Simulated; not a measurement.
Consider EuMnB2, space group Amm2.

Symmetry: Amm2, No. 38, orthorhombic system. The conventional cell has a = 4.239 Å, b = 4.855 Å, c = 6.285 Å, α = 90.00°, β = 90.00°, γ = 90.00°. Nearest to Eu lie 8 B at 2.92 to 2.96 Å. Nearest to Mn lie 4 B at 2.01 to 2.09 Å. B has 1 B at 1.67 Å and 2 Mn at 2.01 to 2.09 Å and 4 Eu at 2.92 to 2.96 Å nearest. Relaxed from a cell built as: invented: GdCoC2 (Amm2) with B for C, Mn for Co, Eu for Gd. Farther neighbours are not listed.

```
Eu Mn B
1.0
     4.23946    0.00000    0.00000
     0.00000    2.42769    3.14238
     0.00000   -2.42769    3.14238
Eu Mn B
1 1 2
Cartesian
  0.0000 0.0000 6.2235
  2.1197 0.0000 2.4835
  2.1197 0.8355 4.3980
  2.1197 -0.8355 4.3980
```

Computed with an electronic-structure code: PBE with U = 6 eV on Eu f; plane-wave spin-polarised DFT, collinear, default PAW files, self-consistent single point. Settings: cutoff 420 eV, 10×12×12 k-mesh, Fermi-Dirac occupations, smearing width 0.05 eV, search for lower states off, initial order ferri +-, supercell matrix ([1, 0, 0], [0, 1, 0], [0, 0, 1]), start orbitals atoms, PAW set soft 2, starting moments 7 -3.5 0 0 μB. The run is spin-polarised. Functional: PBE with U = 6 eV on Eu f. The program's own search for lower states was off in the run that this rests on. The 4f shell is half filled, so it carries no orbital moment to first order.

Predict the site moment.

By Hund's rule a half-filled 4f shell holds seven parallel spins, so Eu carries about 7 μB. The site moments add up to 4.95 μB, as the cell's moment does. Symmetry leaves 3 kinds of site among the 4 atoms, and equivalent atoms carry values of equal size. Of the site moment by atom, the largest in size is 6.79 μB, on Eu1.

Site moment by atom:

```tsv
atom	site moment (μB)
Eu1	6.79
Mn2	-1.95
B3	0.05
B4	0.05
```

Run time: 2 min on 2 threads of Arm Neoverse V1, shared host (SCF, PBE+U, spin-polarised, EuMnB2, 4 atoms, k-mesh 10×12×12, cutoff 420 eV).

[Logs and program files are shortened in this print: banners, set-up blocks, solver, clock and traceback lines can be left out without a mark of their own.]

[Logs are printed without paths, hosts, clocks, repeated set-up lines and the standing remarks that a program may print on its own settings, such as how far it seeks lower states.]

[Hosts, paths, dates, database ids (printed as entryN), source tags and the programs' standing remarks are cut or masked in the printed files.]

[Where a cell is said to come from a database of computed structures, the database is the Materials Project.]
